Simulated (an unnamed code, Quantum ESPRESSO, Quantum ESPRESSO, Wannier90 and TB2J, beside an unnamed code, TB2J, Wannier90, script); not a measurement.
## MnSe: exchange couplings from Wannier functions

Aim: the exchange couplings of MnSe from a Wannier model by TB2J, checked against a sum over the plane-wave states themselves.

Method: PBE, plane waves, collinear spins, in Quantum ESPRESSO, Wannier90 and TB2J, beside the unnamed code.

This account leaves out most program logs.

In doubt: couplings from runs with rigid moments are approximate, which would bear on exchange couplings and what follows from them.

## 1. The starting structure

Symmetry: P4/nmm, No. 129, tetragonal system. Conventional cell: a = 3.613 Å, b = 3.613 Å, c = 6.246 Å, α = 90.00°, β = 90.00°, γ = 90.00°. Mn has 4 Se at 2.39 Å and 4 Mn at 2.55 Å nearest. Se has 4 Mn at 2.39 Å nearest. Farther neighbours and most contacts between anions are not listed.

The cell is taken from the Materials Project. The cell comes from a database of computed structures and need not be a phase that has been made.

## 2. Self-consistent run

Isotropic couplings come from the two spin channels of a collinear state, so this run has no spin–orbit coupling. It also sets the energy scale for the windows.

Starting order: parallel moments.

scf.in reads:

```
&control
  calculation = 'scf', prefix = 'w', outdir = './tmp', pseudo_dir = './pseudo'
/
&system
  ibrav = 0, nat = 4, ntyp = 2
  ecutwfc = 82
  occupations = 'smearing', smearing = 'fd', degauss = 0.003675
  nbnd = 41
  nspin = 2
  starting_magnetization(1) = 0.450
/
&electrons
  conv_thr = 1e-09, mixing_beta = 0.4, mixing_mode = 'local-TF', electron_maxstep = 100
/
CELL_PARAMETERS angstrom
 3.61328900 0.00000000 0.00000000
 0.00000000 3.61328900 0.00000000
 0.00000000 0.00000000 6.24635600
ATOMIC_SPECIES
 Mn 1.0 Mn.upf
 Se 1.0 Se.upf
ATOMIC_POSITIONS crystal
 Mn 0.00000000 0.00000000 0.00000000
 Mn 0.50000000 0.50000000 0.00000000
 Se 0.50000000 0.00000000 0.75031700
 Se 0.00000000 0.50000000 0.24968300
K_POINTS automatic
 8 8 5 0 0 0
```

Started as:

```console
OMP_NUM_THREADS=1 mpirun -n 2 pw.x -nk 2 -in scf.in > scf.out
```

Hardware: 2 MPI ranks of Arm Neoverse V2, shared host.

Read from the output:

```yaml
fermi_energy: 10.34 eV
magnetization: 2.88 μB
absolute_magnetization: 3.61 μB
```

Spin moment in the sphere by atom:

```csv
atom,spin moment in the sphere (μB)
Mn1,1.53
Mn2,1.53
Se3,-0.10
Se4,-0.10
```

The largest moment ends at 1.5 μB, far under the largest typed one.

## 3. States on the Wannier mesh

This interface needs every point of a uniform mesh, without symmetry, and many empty states for the outer window.

nscf.in reads:

```
&control
  calculation = 'nscf', prefix = 'w', outdir = './tmp', pseudo_dir = './pseudo', verbosity = 'low'
/
&system
  ibrav = 0, nat = 4, ntyp = 2
  ecutwfc = 82
  occupations = 'smearing', smearing = 'fd', degauss = 0.003675
  nbnd = 50
  nspin = 2
  starting_magnetization(1) = 0.450
  nosym = .true., noinv = .true.
/
&electrons
  conv_thr = 1e-09, mixing_beta = 0.4, mixing_mode = 'local-TF', electron_maxstep = 100, diago_full_acc = .true.
/
CELL_PARAMETERS angstrom
 3.61328900 0.00000000 0.00000000
 0.00000000 3.61328900 0.00000000
 0.00000000 0.00000000 6.24635600
ATOMIC_SPECIES
 Mn 1.0 Mn.upf
 Se 1.0 Se.upf
ATOMIC_POSITIONS crystal
 Mn 0.00000000 0.00000000 0.00000000
 Mn 0.50000000 0.50000000 0.00000000
 Se 0.50000000 0.00000000 0.75031700
 Se 0.00000000 0.50000000 0.24968300
K_POINTS crystal
48
 0.0000000000 0.0000000000 0.0000000000 0.02083333
 0.0000000000 0.0000000000 0.3333333333 0.02083333
 0.0000000000 0.0000000000 0.6666666667 0.02083333
 ... (the rest of the uniform mesh)
```

Started as:

```console
OMP_NUM_THREADS=1 mpirun -n 2 pw.x -nk 2 -in nscf.in > nscf.out
```

Hardware: 2 MPI ranks.

## 4. The interface to Wannier90, spin up

Overlaps and projections are written for Wannier90; the same call with spin_component = 'down' serves the other channel.

pw2wan.in reads:

```
&inputpp
  outdir = './tmp', prefix = 'w', seedname = 'w_up'
  write_mmn = .true., write_amn = .true., spin_component = 'up'
/
```

Started as:

```console
OMP_NUM_THREADS=1 mpirun -n 2 pw2wannier90.x -in pw2wan.in > pw2wannier90_up.out
```

## 5. Wannier90, spin up

Wannier90 first disentangles the subspace, then fixes the gauge.

w_up.win reads:

```
num_wann = 20
num_bands = 32
exclude_bands = 1-18
dis_win_max = 24.78
dis_froz_max = 13.34
dis_num_iter = 200
dis_conv_tol = 1e-7
dis_mix_ratio = 0.8
num_iter = 100
conv_tol = 1e-6
conv_window = 4
num_print_cycles = 50
guiding_centres = true
write_hr = true
write_xyz = true
begin projections
f=0.000000,0.000000,0.000000:s;d
f=0.500000,0.500000,0.000000:s;d
f=0.500000,0.000000,0.750317:s;p
f=0.000000,0.500000,0.249683:s;p
end projections
begin unit_cell_cart
ang
 3.61328900 0.00000000 0.00000000
 0.00000000 3.61328900 0.00000000
 0.00000000 0.00000000 6.24635600
end unit_cell_cart
begin atoms_frac
Mn 0.00000000 0.00000000 0.00000000
Mn 0.50000000 0.50000000 0.00000000
Se 0.50000000 0.00000000 0.75031700
Se 0.00000000 0.50000000 0.24968300
end atoms_frac
mp_grid = 4 4 3
begin kpoints
 0.0000000000 0.0000000000 0.0000000000
 0.0000000000 0.0000000000 0.3333333333
 0.0000000000 0.0000000000 0.6666666667
 ... (the rest of the uniform mesh)
end kpoints
```

Started as:

```console
OMP_NUM_THREADS=1 mpirun -n 2 wannier90.x w_up > wannier90_up.out
```

Wannier90's subspace iteration was stopped at its cap, which is common practice; the check of the interpolation is the first test of the model.

Read from the output:

```yaml
gauge_invariant_spread: 18.69 Å²
diagonal_spread: 0.02496 Å²
off_diagonal_spread: 3.515 Å²
total_spread: 22.23 Å²
```

Interpolated by postw90 (geninterp) along a path through the zone, the model misses the run's bands near the Fermi energy by 14 meV r.m.s. (84 meV at most).

## 6. Subspace and localisation, spin down

w_dn.win is the same file as w_up.win; the overlaps are those of the other spin channel.

Started as:

```console
OMP_NUM_THREADS=1 mpirun -n 2 wannier90.x w_dn > wannier90_dn.out
```

Wannier90's subspace iteration was stopped at its cap, which is common practice; the check of the interpolation is the first test of the model.

Numbers from this step:

```
gauge-invariant spread : 19.57 Å²
diagonal spread        : 0.03517 Å²
off-diagonal spread    : 3.850 Å²
total spread           : 23.46 Å²
```

Interpolated by postw90 (geninterp) along a path through the zone, the model misses the run's bands near the Fermi energy by 9.1 meV r.m.s. (35 meV at most).

## 7. Couplings by TB2J, mesh 5×5×3

TB2J builds Green's functions from the two spin models and rotates the on-site exchange splitting of each magnetic atom.

Started as:

```console
OMP_NUM_THREADS=1 wann2J.py --posfile POSCAR --efermi 10.3359 --kmesh 5 5 3 --elements Mn --prefix_up w_up --prefix_down w_dn --emin -15.8 --nz 60 --rcut 8 --np 1 --output_path TB2J_results > tb2j.out
```

exchange.out, its first lines:

```text
==========================================================================================
Information:
Exchange parameters generated by TB2J 0.9.22
 Input from collinear Wannier90 data.
 Tight binding data from ./.
 Prefix of wannier function files:w_up and w_dn.
Warning: Please check if the noise level of Wannier function Hamiltonian to make sure it is much smaller than the exchange values.

Wannier90 WS interpolation: global ndegen Wigner-Seitz weights (scheme 1).

==========================================================================================
Cell (Angstrom):
3.61328900  0.00000000  0.00000000
0.00000000  3.61328900  0.00000000
0.00000000  0.00000000  6.24635600

==========================================================================================
Atoms:
(Note: charge and magmoms only count the wannier functions.)
Atom number        x             y             z       w_charge  w_magmom
Mn1             0.00000000    0.00000000    0.00000000    6.6043    1.6074
Mn2             1.80664450    1.80664450    0.00000000    6.6024    1.6082
Se1             1.80664450    0.00000000    4.68674709    6.2833   -0.1846
Se2             0.00000000    1.80664450    1.55960891    6.2829   -0.1847
Total                                                    25.7729    2.8463

==========================================================================================
Orbitals used in decomposition:
The name of the orbitals for the decomposition:
Mn1 : ['orb_1', 'orb_2', 'orb_3', 'orb_4', 'orb_5', 'orb_6']
Mn2 : ['orb_1', 'orb_2', 'orb_3', 'orb_4', 'orb_5', 'orb_6']

==========================================================================================
Exchange:
    i      j          R        J_iso(meV)          vector          distance(A)
----------------------------------------------------------------------------------------
   Mn1   Mn2   (  0,   0,   0) -2.2279   ( 1.807,  1.807,  0.000)  2.555
J_iso: -2.2279
Combined J tensor (meV) [J = Jiso*I + DMI_antisymmetric + Jani_symmetric]:
[[-2.228  0.     0.   ]
 [ 0.    -2.228  0.   ]
 [ 0.     0.    -2.228]]
----------------------------------------------------------------------------------------
   Mn2   Mn1   (  0,   0,   0) -2.2279   (-1.807, -1.807,  0.000)  2.555
J_iso: -2.2279
Combined J tensor (meV) [J = Jiso*I + DMI_antisymmetric + Jani_symmetric]:
[[-2.228  0.     0.   ]
 [ 0.    -2.228  0.   ]
 [ 0.     0.    -2.228]]
----------------------------------------------------------------------------------------
   Mn1   Mn2   ( -1,   0,   0) -5.4991   (-1.807,  1.807,  0.000)  2.555
J_iso: -5.4991
Combined J tensor (meV) [J = Jiso*I + DMI_antisymmetric + Jani_symmetric]:
[[-5.499  0.     0.   ]
 [ 0.    -5.499  0.   ]
 [ 0.     0.    -5.499]]
----------------------------------------------------------------------------------------
   Mn1   Mn2   (  0,  -1,   0) -6.4015   ( 1.807, -1.807,  0.000)  2.555
J_iso: -6.4015
Combined J tensor (meV) [J = Jiso*I + DMI_antisymmetric + Jani_symmetric]:
```

## 8. Couplings by TB2J, mesh 7×7×5

A finer mesh tests the convergence of the sums.

Started as:

```console
OMP_NUM_THREADS=1 wann2J.py --posfile POSCAR --efermi 10.3359 --kmesh 7 7 5 --elements Mn --prefix_up w_up --prefix_down w_dn --emin -15.8 --nz 60 --rcut 8 --np 1 --output_path TB2J_results > tb2j.out
```

From the coarser to the finer mesh the mean of the nearest shell goes from -4.39 to -1.28 meV, so these sums are not converged.

## 9. The force theorem without a model

The same theorem can be summed over the plane-wave states with the whole exchange field, which needs no model and serves as the reference.

input.yaml reads:

```yaml
crystal:
  lattice:
    - [3.613289, 0.0, 0.0]
    - [0.0, 3.613289, 0.0]
    - [0.0, 0.0, 6.246356]
  atoms:
    - { symbol: Mn, position: [0.0, 0.0, 0.0], spin: 4.5 }
    - { symbol: Mn, position: [0.5, 0.5, 0.0], spin: 4.5 }
    - { symbol: Se, position: [0.5, 0.0, 0.750317] }
    - { symbol: Se, position: [0.0, 0.5, 0.249683] }
magnetization:
  spin_polarized: true
kpoints:
  mp_grid: { grid: [8, 8, 5] }
scf:
  occupations: { method: fermi_dirac, width: 0.1 }
  max_iter: 120
hamiltonian:
  xc: pbe
output:
  eigenstates:
    nscf_kmesh: { grid: [7, 7, 4] }
    top_band: c93
    exchange_couplings: { magnetic: [{ species: Mn }], moments: rigid }
```

Started as:

```console
dft run input.yaml --threads 2 --pin off --max-ram 5120MiB --backend cpu --events-out ev --progress --plain --runs-dir out
```

Run time: 38 s. Hardware: 2 threads; peak memory 0.65 GiB.

Both sets by shell (meV; means, or a range where the pairs of a shell differ clearly):

| pair | distance (Å) | pairs | TB2J | without a model |
| --- | --- | --- | --- | --- |
| Mn-Mn | 2.555 | 8 | -3.17 to 1.36 | -1.53 |
| Mn-Mn | 3.613 | 8 | 6.05 to 7.48 | 6.79 |
| Mn-Mn | 5.110 | 8 | -0.421 to -0.147 | -0.397 |
| Mn-Mn | 5.713 | 16 | 0.101 to 0.402 | 0.386 |
| Mn-Mn | 6.246 | 4 | 9.0e-4 to 0.065 | -0.00477 |
| Mn-Mn | 6.749 | 16 | -0.387 to -0.215 | -0.124 |
| Mn-Mn | 7.216 | 16 | -0.138 to 0.0448 | 0.00677 |
| Mn-Mn | 7.227 | 8 | 0.354 to 0.531 | 0.461 |

## 10. Outcome

* J of Mn-Mn at 3.613 Å, TB2J (E = −Σ J e·e, ordered pairs): 6.05 to 7.48 meV
* J of Mn-Mn at 3.613 Å, without a model: 6.79 meV
* r.m.s. difference over the listed pairs: 29 % of the reference

What this shows: For the strongest shell of the reference, Mn-Mn at 3.613 Å, TB2J gives 6.05 to 7.48 meV and the sum without a model 6.79 meV; over all listed pairs the two differ by 29 % of the reference (r.m.s.). Bonds that the symmetry of this state makes equal differ in TB2J by up to 60 % of its largest coupling, so the Wannier model or TB2J's handling of it breaks the symmetry, and the couplings can't be used. TB2J takes the on-site part of the exchange splitting and leaves out spin-dependent hoppings, so its couplings hang on the Wannier functions; known faults of TB2J with misplaced Wannier centres can add to a miss. The reference is free of that choice, but its convergence in the mesh wasn't tested. Potentials (norm-conserving and PAW), meshes and smearings (0.05 and 0.1 eV) differ too, and the largest site moments are 1.53 and 1.48 μB. Both rotate rigid moments at a frozen potential, which can miss size and sign. The typed state was kept; it was not shown to be the lowest, and a real sample may order otherwise.

[Logs and program files are shortened in this print: banners, set-up blocks, solver, clock and traceback lines can be left out without a mark of their own.]

[Logs are printed without paths, hosts, clocks, repeated set-up lines and the standing remarks that a program may print on its own settings, such as how far it seeks lower states.]

[Hosts, paths, dates, database ids (printed as entryN), source tags and the programs' standing remarks are cut or masked in the printed files.]

[Where a cell is said to come from a database of computed structures, the database is the Materials Project.]

[Lattice constants of own cells that a recipe calls measured were typed without a cited source.]

[This study's Quantum ESPRESSO runs used version 7.5.]
